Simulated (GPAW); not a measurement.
# Core-hole calculation of the Li K edge in LiMnO2 (C2/m)

Aim: the near-edge shape at the Li K edge of LiMnO2 (C2/m), and what the core hole does to it.

Main program and level: GPAW 26.7.0; X-ray absorption from dipole matrix elements to empty bands, plane-wave PAW LDA+U.

### 1. The starting structure

Symmetry: C2/m, No. 12, monoclinic system. Conventional cell: a = 5.441 Å, b = 2.810 Å, c = 5.358 Å, α = 90.00°, β = 116.23°, γ = 90.00°. Nearest to Mn lie 6 O at 1.92 to 2.33 Å. O has 3 Mn at 1.92 to 2.33 Å and 3 Li at 2.09 to 2.26 Å nearest. Nearest to Li lie 6 O at 2.09 to 2.26 Å. Farther neighbours and most contacts between anions are not listed.

As a file:

```cif
data_structure
_symmetry_space_group_name_H-M 'P 1'
_symmetry_Int_Tables_number 1
_cell_length_a 5.4407
_cell_length_b 5.0198
_cell_length_c 5.0198
_cell_angle_alpha 32.506
_cell_angle_beta 85.971
_cell_angle_gamma 85.971
_cell_volume 73.48
loop_
_atom_site_label
_atom_site_type_symbol
_atom_site_fract_x
_atom_site_fract_y
_atom_site_fract_z
_atom_site_occupancy
Mn1 Mn 0.00000 0.00000 0.00000 1
Mn2 Mn 0.50000 0.50000 0.50000 1
O3 O 0.89051 0.38312 0.38312 1
O4 O 0.39051 0.88312 0.88312 1
O5 O 0.60949 0.11688 0.11688 1
O6 O 0.10949 0.61688 0.61688 1
Li7 Li 0.25000 0.25000 0.25000 1
Li8 Li 0.75000 0.75000 0.75000 1
```

### 2. The field without a hole

The ground state comes first: it tells whether the system has a gap, which decides how the excited electron is treated.

scf.py

```python
import numpy as np
from ase import Atoms
from ase.parallel import parprint, paropen
from gpaw import GPAW, PW, FermiDirac, Mixer, MixerDif, setup_paths
from gpaw.test import gen
setup_paths.insert(0, '.')
gen('Li', name='nch1s', xcname='LDA', corehole=(1, 0, 0), write_xml=True)
from gpaw.mpi import world
world.barrier()

atoms = Atoms('Mn2O4Li2',
    cell=[[5.4407413, 0, 0],
     [0.35268205, 1.40493724, 4.80625565],
     [0.35268205, -1.40493724, 4.80625565]],
    scaled_positions=[[0, 0, 0],
     [0.5, 0.5, 0.5],
     [0.89051023, 0.38311731, 0.38311731],
     [0.39051023, 0.88311731, 0.88311731],
     [0.60948977, 0.11688269, 0.11688269],
     [0.10948977, 0.61688269, 0.61688269],
     [0.25, 0.25, 0.25],
     [0.75, 0.75, 0.75]],
    magmoms=[4.0, -4.0, 0.0, 0.0, 0.0, 0.0, 0.0, 0.0],
    pbc=True)
atoms.calc = calc = GPAW(legacy_gpaw=True, mode=PW(500, force_complex_dtype=True), xc='LDA', setups={'Mn': ':d,3.9', 6: 'nch1s'},
    kpts={'size': (3, 6, 6), 'gamma': True}, occupations=FermiDirac(0.05),
    charge=0, mixer=MixerDif(0.05, 8, 50), maxiter=150,
    convergence={'density': 0.0001, 'eigenstates': 1e-6}, txt='scf.txt')
energy = atoms.get_potential_energy() + calc.get_reference_energy()
ef = calc.get_fermi_level()
out = dict(energy=energy, fermi=ef, forces=atoms.get_forces().tolist(), magmoms=atoms.get_magnetic_moments().tolist())
parprint(f'all-electron energy {energy:.4f} eV, Fermi level {ef:.4f} eV')
ev = np.array([[calc.get_eigenvalues(k, s) for k in range(len(calc.get_ibz_k_points()))] for s in range(calc.get_number_of_spins())])
out['homo'], out['lumo'], out['counts'] = ev[ev < ef].max(), ev[ev > ef].min(), sorted(set((ev < ef).sum((0, 2)).tolist()))
out['filled'] = (ev[:, 0] < ef).sum(1).tolist()
import json
with paropen('out.json', 'w') as f:
    json.dump(out, f)
```

Started as:

```bash
OMP_NUM_THREADS=1 mpirun -n 4 gpaw python scf.py
```

Numbers of over 12 decimals in the logs are rounded to 6 here.

Output:

```text
Input parameters:
  convergence: {density: 0.0001,
                eigenstates: 1e-06}
  kpts: {gamma: True,
         size: (3, 6, 6)}
  maxiter: 150
  mixer: {backend: pulay,
          beta: 0.05,
          method: difference,
          nmaxold: 8,
          weight: 50}
  mode: {ecut: 500.0,
         force_complex_dtype: True,
         name: pw}
  occupations: {fixmagmom: False,
                name: fermi-dirac,
                width: 0.05}
  setups: {6: nch1s,
           Mn: :d,3.9}

Initialize ...

[... PAW data sets ...]

Reference energy: -71421.793822  # eV

Spin-polarized calculation.
Initial magnetic moment: 0.000000

[... convergence settings ...]
Symmetries present (total): 2
  [... symmetry matrices ...]

108 k-points: 3 x 6 x 6 Monkhorst-Pack grid + [0.000000,1/12,1/12]
34 k-points in the irreducible part of the Brillouin zone
       k-points in crystal coordinates                weights
   0:     0.00000000    0.00000000    0.00000000          1/108
   1:     0.00000000    0.16666667   -0.16666667          2/108
   2:     0.00000000    0.16666667    0.00000000          4/108
   3:     0.00000000    0.16666667    0.16666667          2/108
   4:     0.00000000    0.33333333   -0.33333333          2/108
   5:     0.00000000    0.33333333   -0.16666667          4/108
   6:     0.00000000    0.33333333    0.00000000          4/108
   7:     0.00000000    0.33333333    0.16666667          4/108
   8:     0.00000000    0.33333333    0.33333333          2/108
   9:     0.00000000    0.50000000    0.00000000          2/108
          ...
  33:     0.33333333    0.50000000    0.50000000          2/108

Wave functions: Plane wave expansion
  Cutoff energy: 500.000 eV
  Number of coefficients (min, max): 1849, 1877
  Pulay-stress correction: 0.000000 eV/Ang^3 (de/decut=0.000000)
  Using FFTW library
  Wavefunction extrapolation:
    Improved wavefunction reuse through dual PAW basis

Occupation numbers: Fermi-Dirac:
  width: 0.0500  # eV

Eigensolver
   Davidson(niter=2)

Densities:
  Coarse grid: 30*27*27 grid
  Fine grid: 60*54*54 grid
  Total Charge: 0.000000

Density mixing:
  Method: difference
  Backend: pulay
  Linear mixing parameter: 0.05
  old densities: 8
  Width of damping distribution: 1.1
  Damping of long wavelength oscillations: 50

[... Hamiltonian set-up ...]
Number of atoms: 8
Number of atomic orbitals: 50
Number of bands in calculation: 38
Number of valence electrons: 56
Bands to converge: occupied

... initialized

Initializing position-dependent things.

Density initialized from atomic densities
Creating initial wave functions:
  38 bands from LCAO basis set

             O

                  Li
         O

              Mn
                   O

           Li
               O

       Mn

Atomic positions and initial magnetic moments

Positions:
   0 Mn     0.000000    0.000000    0.000000    ( 0.0000,  0.0000,  4.0000)
   1 Mn     3.073053    0.000000    4.806256    ( 0.0000,  0.0000, -4.0000)
   2 O      5.115273    0.000000    3.682719    ( 0.0000,  0.0000,  0.0000)
   3 O      2.747584   -0.000000    8.488975    ( 0.0000,  0.0000,  0.0000)
   4 O      3.398521   -0.000000    1.123536    ( 0.0000,  0.0000,  0.0000)
   5 O      1.030832    0.000000    5.929792    ( 0.0000,  0.0000,  0.0000)
   6 Li     1.536526    0.000000    2.403128    ( 0.0000,  0.0000,  0.0000)
   7 Li     4.609579    0.000000    7.209383    ( 0.0000,  0.0000,  0.0000)

Unit cell:
           periodic     x           y           z      points  spacing
  1. axis:    yes    5.440741    0.000000    0.000000    30     0.1809
  2. axis:    yes    0.352682    1.404937    4.806256    27     0.0999
  3. axis:    yes    0.352682   -1.404937    4.806256    27     0.0999

  Lengths:   5.440741   5.019793   5.019793
  Angles:   32.506025  85.971178  85.971178

Effective grid spacing dv^(1/3) = 0.1498

iter:   1   -62.374436                   +0.0000
iter:   2   -62.208276   -0.77  -1.06    +0.0000
iter:   3   -59.662501   -0.54  -1.11    +0.0000
iter:   4   -59.670410   -2.02  -1.43    +0.0000
iter:   5   -61.985506   -0.97  -1.43    +0.0000
iter:   6   -59.605142   -0.89  -1.37    +0.0000
iter:   7   -59.615121   -2.06  -2.00    +0.0000
iter:   8   -59.615086c  -1.98  -2.00    +0.0000
iter:   9   -59.552133   -2.69  -2.21    +0.0000
iter:  10   -59.552524   -3.90  -3.05    +0.0000
iter:  11   -59.552346c  -4.53  -3.09    -0.0000
iter:  12   -59.552513c  -5.11  -3.57    -0.0000
iter:  13   -59.552479c  -5.21  -3.55    -0.0000
iter:  14   -59.552465c  -5.80  -3.63    +0.0000
iter:  15   -59.552472c  -5.58  -3.99    -0.0000
iter:  16   -59.552461c  -6.70c -4.12c   -0.0000

Converged after 16 iterations.

Dipole moment: (0.002732, 0.000000, 0.000460) |e|*Ang

Total magnetic moment: (0.000000, 0.000000, -0.000000)
Local magnetic moments:
   0 Mn ( 0.000000,  0.000000,  3.708916)
   1 Mn ( 0.000000,  0.000000, -3.708914)
   2 O  ( 0.000000,  0.000000, -0.032540)
   3 O  ( 0.000000,  0.000000,  0.032466)
   4 O  ( 0.000000,  0.000000,  0.032537)
   5 O  ( 0.000000,  0.000000, -0.032470)
   6 Li ( 0.000000,  0.000000,  0.000000)
   7 Li ( 0.000000,  0.000000,  0.000000)

Energy contributions relative to reference atoms: (reference = -71421.793822)

Kinetic:        +57.264108
Potential:      -52.964842
External:        +0.000000
XC:             -63.993346
Entropy (-ST):   -0.000000
Local:           +0.141619
SIC:             +0.000000
--------------------------
Free energy:    -59.552461
Extrapolated:   -59.552461

Spin contamination: 4.001563 electrons
Showing only first 2 kpts
                      Up                     Down
 Kpt  Band  Eigenvalues  Occupancy  Eigenvalues  Occupancy
  0    26      3.60134    1.00000      3.60134    1.00000
  0    27      4.48948    1.00000      4.48949    1.00000
  0    28      7.45451    0.00000      7.45453    0.00000
  0    29      7.89295    0.00000      7.89292    0.00000

  1    26      3.80443    1.00000      3.80444    1.00000
  1    27      4.17459    1.00000      4.17460    1.00000
  1    28      7.14145    0.00000      7.14148    0.00000
  1    29      8.49724    0.00000      8.49720    0.00000

Fermi level: 5.77202

Gap: 2.182 eV
Transition (v -> c):
  (s=1, k=12, n=27, [0.00, 0.50, 0.50]) -> (s=0, k=23, n=28, [0.33, 0.33, -0.33])
Direct/indirect transitions are different
Direct gap: 2.420 eV
Transition at: (s=1->0, k=11, n=27, [0.00, 0.50, 0.33])

Forces in eV/Ang:
  0 Mn    0.00569    0.00000   -0.00189
  1 Mn   -0.00569    0.00000    0.00189
  2 O     0.00825    0.00000    0.17244
  3 O    -0.04331    0.00000    0.12978
  4 O    -0.00826    0.00000   -0.17245
  5 O     0.04333    0.00000   -0.12975
  6 Li    0.00000    0.00000   -0.00000
  7 Li   -0.00000    0.00000    0.00000
Scalar-relativistic atomic LDA calculation for Li (Lithium, Z=3)
Core hole in 1s state (1s occupation: 2.0)
300 radial gridpoints.
|------------------------------------------------|
|------------------------------------------------|
[... the atom generator's iteration count ...]

Energy contributions:
-------------------------
Kinetic:       +7.239206
XC:            -1.652020
Potential:    -12.922674
-------------------------
Total:         -7.335488

state      eigenvalue         ekin         rmax
-----------------------------------------------
1s^2.0 :    -1.878344     3.502985        0.365
2s^1.0 :    -0.105610     0.233235        3.124
2p^0.0 :    -0.041382     0.137004        3.898
-----------------------------------------------
(units: Bohr and Hartree)

Generating PAW setup
Kinetic energy of the core from tauc = 7.006868
Cutoffs:
rc(s)=2.000
rc(p)=2.000
rc(d)=2.000
rc(vbar)=1.800
rc(comp)=2.000
rc(nct)=2.000

Kinetic energy of the core states: 7.005971
Charge: 0.0
Core electrons: 2.0
Valence electrons: 1.0
Pseudo-core charge: 0.168869
Shape function alpha=2.500
Pseudo-electron charge 1.164086
state    eigenvalue         norm
--------------------------------
2s(1) :    -0.105610     0.995217
*s    :     0.894390
2p(0) :    -0.041382     0.995581
*p    :     0.958618
*d    :     0.000000
--------------------------------

Diagonalizing with gridspacing h=0.050

state   all-electron     PAW
-------------------------------
2s:      -0.105610    -0.105589
2p:      -0.041382    -0.041286
*d:                    0.026692
*f:                    0.061621
-------------------------------
all-electron energy -71481.3463 eV, Fermi level 5.7720 eV
```

Elapsed: 24 s, on 4 MPI ranks of AMD EPYC 9R45 (Zen 5), shared host; peak memory 0.35 GiB; 94 s of CPU time.

The mesh shows a gap of 2.18 eV, so the hole is first treated in a charged cell, without the excited electron.

Site moments (μB): 3.71, -3.71, -0.03, 0.03, 0.03, -0.03, 0.00, 0.00.

### 3. Spectrum without a core hole, Li atom 7

This cheap baseline ignores the attraction of the hole: it shows the absorber's empty states as they are in the ground state. The data set with a hole of occupation 0 only carries the core orbital.

The absorber has 4 O at 2.09 Å and 2 O at 2.26 Å (distorted octahedral, site symmetry 2/m).

xas.py

```python
import numpy as np
from ase import Atoms
from ase.parallel import parprint, paropen
from gpaw import GPAW, PW, FermiDirac, Mixer, MixerDif, setup_paths
from gpaw.test import gen
setup_paths.insert(0, '.')
gen('Li', name='nch1s', xcname='LDA', corehole=(1, 0, 0), write_xml=True)
from gpaw.mpi import world
world.barrier()

atoms = Atoms('Mn2O4Li2',
    cell=[[5.4407413, 0, 0],
     [0.35268205, 1.40493724, 4.80625565],
     [0.35268205, -1.40493724, 4.80625565]],
    scaled_positions=[[0, 0, 0],
     [0.5, 0.5, 0.5],
     [0.89051023, 0.38311731, 0.38311731],
     [0.39051023, 0.88311731, 0.88311731],
     [0.60948977, 0.11688269, 0.11688269],
     [0.10948977, 0.61688269, 0.61688269],
     [0.25, 0.25, 0.25],
     [0.75, 0.75, 0.75]],
    magmoms=[4.0, -4.0, 0.0, 0.0, 0.0, 0.0, 0.0, 0.0],
    pbc=True)
atoms.calc = calc = GPAW(legacy_gpaw=True, mode=PW(500, force_complex_dtype=True), xc='LDA', setups={'Mn': ':d,3.9', 6: 'nch1s'},
    kpts={'size': (3, 6, 6), 'gamma': True}, occupations=FermiDirac(0.02),
    charge=0, mixer=MixerDif(0.05, 8, 50), maxiter=150,
    convergence={'density': 0.0001, 'eigenstates': 1e-6}, txt='scf.txt')
energy = atoms.get_potential_energy() + calc.get_reference_energy()
ef = calc.get_fermi_level()
out = dict(energy=energy, fermi=ef, forces=atoms.get_forces().tolist(), magmoms=atoms.get_magnetic_moments().tolist())
parprint(f'all-electron energy {energy:.4f} eV, Fermi level {ef:.4f} eV')
ev = np.array([[calc.get_eigenvalues(k, s) for k in range(len(calc.get_ibz_k_points()))] for s in range(calc.get_number_of_spins())])
out['homo'], out['lumo'], out['counts'] = ev[ev < ef].max(), ev[ev > ef].min(), sorted(set((ev < ef).sum((0, 2)).tolist()))
out['filled'] = (ev[:, 0] < ef).sum(1).tolist()

from ase.units import Ha
from gpaw.xas import dipole_matrix_elements
nb = int(calc.get_number_of_electrons() / 2) + 57
top, nb = nb, nb + 8 + nb // 12
nscf = calc.fixed_density(kpts={'size': (3, 6, 6), 'gamma': True}, nbands=nb,
    convergence={'bands': top, 'eigenstates': 5e-3}, maxiter=60, txt='nscf.txt')
cell = atoms.cell.array
ops = [cell.T @ U.T @ np.linalg.inv(cell.T) for U in nscf.wfs.kd.symmetry.op_scc]
filled = [28, 28]  # bands filled in the ground state, by spin
E = np.arange(-25, 34, 0.1)
fwhm = np.interp(E, [4, 25], [0.9, 3.5])
Y, X, zero, highest = 0, 0, 1e9, 1e9
for spin in range(nscf.get_number_of_spins()):
    wfs = nscf.wfs
    mine = wfs.bd.get_slice()  # this rank's bands
    A = dipole_matrix_elements(wfs.setups[6])
    eps = np.zeros((wfs.kd.nibzkpts, nb))
    d = np.zeros((3, A.shape[1], wfs.kd.nibzkpts, nb), complex)
    for kpt in wfs.kpt_u:
        if kpt.s == spin and 6 in kpt.P_ani:
            eps[kpt.k, mine] = kpt.eps_n * Ha
            d[:, :, kpt.k, mine] = (kpt.weight * wfs.nspins / 2) ** 0.5 * np.inner(A, kpt.P_ani[6])
    world.sum(eps)
    world.sum(d)
    T = np.einsum('amkn,bmkn->abkn', d, d.conj()).real
    T = sum(np.einsum('ai,ijkn,bj->abkn', R, T, R) for R in ops) / len(ops)
    empty = np.ones_like(eps, bool) & (np.arange(nb) >= filled[spin])
    zero, highest = min(zero, eps[empty].min()), min(highest, eps[:, top - 1].min())
    lines = [(eps, T, empty)] if spin == 0 else lines + [(eps, T, empty)]
for eps, T, empty in lines:
    f = np.einsum('aakn->akn', T).reshape(3, -1)
    x = eps.ravel() - zero
    w = np.interp(x, E, fwhm) / 2.35482
    g = np.exp(-0.5 * ((E[:, None] - x) / w) ** 2) / (w * (2 * np.pi) ** 0.5)
    Y = Y + (f * empty.ravel()) @ g.T
    X = X + (f * ~empty.ravel()) @ g.T
out.update(E=E.round(2).tolist(), xas=Y.tolist(), xes=X.tolist(), zero=zero, valid=highest - zero, nk=len(eps), nb=nb)
for i in range(0, len(E), 10):
    parprint(f'{E[i]:7.2f}', *(f'{v:10.3e}' for v in Y[:, i]))
import json
with paropen('out.json', 'w') as f:
    json.dump(out, f)
```

Started as:

```bash
OMP_NUM_THREADS=1 mpirun -n 4 gpaw python xas.py
```

Output:

```text
Input parameters:
  convergence: {density: 0.0001,
                eigenstates: 1e-06}
  kpts: {gamma: True,
         size: (3, 6, 6)}
  maxiter: 150
  mixer: {backend: pulay,
          beta: 0.05,
          method: difference,
          nmaxold: 8,
          weight: 50}
  mode: {ecut: 500.0,
         force_complex_dtype: True,
         name: pw}
  occupations: {fixmagmom: False,
                name: fermi-dirac,
[...]
2s:      -0.105610    -0.105589
2p:      -0.041382    -0.041286
*d:                    0.026692
*f:                    0.061621
-------------------------------
all-electron energy -71481.3463 eV, Fermi level 5.5022 eV
 -25.00 1.167e-250 1.854e-250 3.579e-251
 -24.00 6.753e-241 1.053e-240 2.139e-241
 -23.00 2.491e-231 3.816e-231 8.160e-232
 -22.00 5.854e-222 8.815e-222 1.988e-222
[...]
32.00  3.931e-03  3.472e-03  3.362e-03
  33.00  3.798e-03  3.140e-03  2.949e-03
[key lines of the parts left out:]
Converged after 16 iterations.
Dipole moment: (0.002732, 0.000000, 0.000460) |e|*Ang
Free energy:    -59.552461
Fermi level: 5.50224
```

Run time: 46 s. Hardware: 4 MPI ranks; peak memory 0.51 GiB.

The Li K spectrum, Li atom 7, no core hole (energy from the lowest empty level; intensity scaled to a mean of 1 over the first 20 eV; polarised curves are means over the symmetry-equivalent atoms):

| E (eV) | isotropic | ε ∥ x | ε ∥ y | ε ∥ z |
| --- | --- | --- | --- | --- |
| -2.00 | 0.00 | 0.00 | 0.00 | 0.00 |
| -1.25 | 0.00 | 0.00 | 0.00 | 0.00 |
| -0.50 | 0.02 | 0.02 | 0.02 | 0.03 |
| 0.25 | 0.11 | 0.06 | 0.15 | 0.12 |
| 1.00 | 0.03 | 0.01 | 0.05 | 0.01 |
| 1.75 | 0.05 | 0.06 | 0.04 | 0.05 |
| 2.50 | 0.13 | 0.13 | 0.08 | 0.18 |
| 3.25 | 0.10 | 0.06 | 0.14 | 0.09 |
| 4.00 | 0.03 | 0.02 | 0.03 | 0.03 |
| 4.75 | 0.19 | 0.18 | 0.17 | 0.23 |
| 5.50 | 0.55 | 0.62 | 0.52 | 0.51 |
| 6.25 | 0.78 | 1.02 | 0.64 | 0.67 |
| 7.00 | 0.81 | 1.04 | 0.68 | 0.69 |
| 7.75 | 0.85 | 1.10 | 0.70 | 0.76 |
| 8.50 | 0.93 | 1.06 | 0.83 | 0.90 |
| 9.25 | 1.24 | 1.03 | 1.41 | 1.29 |
| 10.00 | 1.70 | 1.30 | 1.73 | 2.06 |
| 10.75 | 1.87 | 1.73 | 1.47 | 2.40 |
| 11.50 | 2.10 | 2.66 | 1.47 | 2.18 |
| 12.25 | 2.52 | 3.66 | 1.78 | 2.11 |
| 13.00 | 2.59 | 3.28 | 2.24 | 2.24 |
| 13.75 | 2.44 | 2.01 | 2.98 | 2.34 |
| 14.50 | 2.23 | 1.20 | 3.30 | 2.18 |
| 15.25 | 1.67 | 0.85 | 2.47 | 1.69 |
| 16.00 | 1.05 | 0.64 | 1.33 | 1.18 |
| 16.75 | 0.69 | 0.53 | 0.71 | 0.84 |
| 17.50 | 0.57 | 0.50 | 0.56 | 0.64 |
| 18.25 | 0.52 | 0.51 | 0.54 | 0.50 |
| 19.00 | 0.48 | 0.50 | 0.51 | 0.44 |
| 19.75 | 0.46 | 0.49 | 0.47 | 0.41 |
| 20.50 | 0.45 | 0.48 | 0.45 | 0.42 |
| 21.25 | 0.47 | 0.50 | 0.46 | 0.45 |
| 22.00 | 0.49 | 0.50 | 0.48 | 0.48 |
| 22.75 | 0.50 | 0.49 | 0.50 | 0.50 |
| 23.50 | 0.50 | 0.49 | 0.52 | 0.50 |
| 24.25 | 0.52 | 0.51 | 0.55 | 0.50 |
| 25.00 | 0.56 | 0.57 | 0.59 | 0.52 |
| 25.75 | 0.61 | 0.63 | 0.61 | 0.57 |
| 26.50 | 0.64 | 0.67 | 0.62 | 0.64 |
| 27.25 | 0.65 | 0.65 | 0.59 | 0.69 |
| 28.00 | 0.62 | 0.60 | 0.56 | 0.69 |
| 28.75 | 0.57 | 0.55 | 0.51 | 0.66 |
| 29.50 | 0.53 | 0.52 | 0.48 | 0.60 |
| 30.25 | 0.50 | 0.51 | 0.46 | 0.54 |
| 31.00 | 0.48 | 0.50 | 0.45 | 0.48 |
| 31.75 | 0.46 | 0.50 | 0.44 | 0.44 |

Main maxima below 24 eV (height): 0.2 eV (0.11), 2.8 eV (0.14) and 12.7 eV (2.61). A K edge sees empty p states on the absorber.

The same matrix elements for filled bands give the Li K emission of Li atom 7 (ground-state approximation; energy from the lowest empty level, largest value 1):

| E (eV) | emission |
| --- | --- |
| -24.00 | 0.00 |
| -23.25 | 0.00 |
| -22.50 | 0.00 |
| -21.75 | 0.00 |
| -21.00 | 0.00 |
| -20.25 | 0.06 |
| -19.50 | 0.26 |
| -18.75 | 0.23 |
| -18.00 | 0.01 |
| -17.25 | 0.00 |
| -16.50 | 0.00 |
| -15.75 | 0.00 |
| -15.00 | 0.00 |
| -14.25 | 0.00 |
| -13.50 | 0.00 |
| -12.75 | 0.00 |
| -12.00 | 0.00 |
| -11.25 | 0.00 |
| -10.50 | 0.00 |
| -9.75 | 0.00 |
| -9.00 | 0.08 |
| -8.25 | 0.31 |
| -7.50 | 0.69 |
| -6.75 | 1.00 |
| -6.00 | 0.84 |
| -5.25 | 0.65 |
| -4.50 | 0.73 |
| -3.75 | 0.58 |
| -3.00 | 0.27 |
| -2.25 | 0.16 |
| -1.50 | 0.01 |
| -0.75 | 0.00 |
| 0.00 | 0.00 |
| 0.75 | 0.00 |
| 1.50 | 0.00 |
| 2.25 | 0.00 |
| 3.00 | 0.00 |

Emission maxima: -19.2 eV (0.34), -6.8 eV (1.00) and -4.4 eV (0.75).

(Continued in part 2 of 3.)

[Banner, clock and machine lines of the logs are left out without a mark of their own.]

[Logs are printed without paths, hosts, clocks, repeated set-up lines and the standing remarks that a program may print on its own settings, such as how far it seeks lower states.]

[Hosts, paths, dates, database ids (printed as entryN), source tags and the programs' standing remarks are cut or masked in the printed files.]

[Lists of maxima count a maximum above −3 eV only where it reaches 4 % of the highest in the window and stands out from its surroundings by 2 % of it (1.5 % where it reaches 55 %); shoulders and weaker maxima are passed over, and of the rest the first, up to two pre-edge ones and the few strongest are named.]
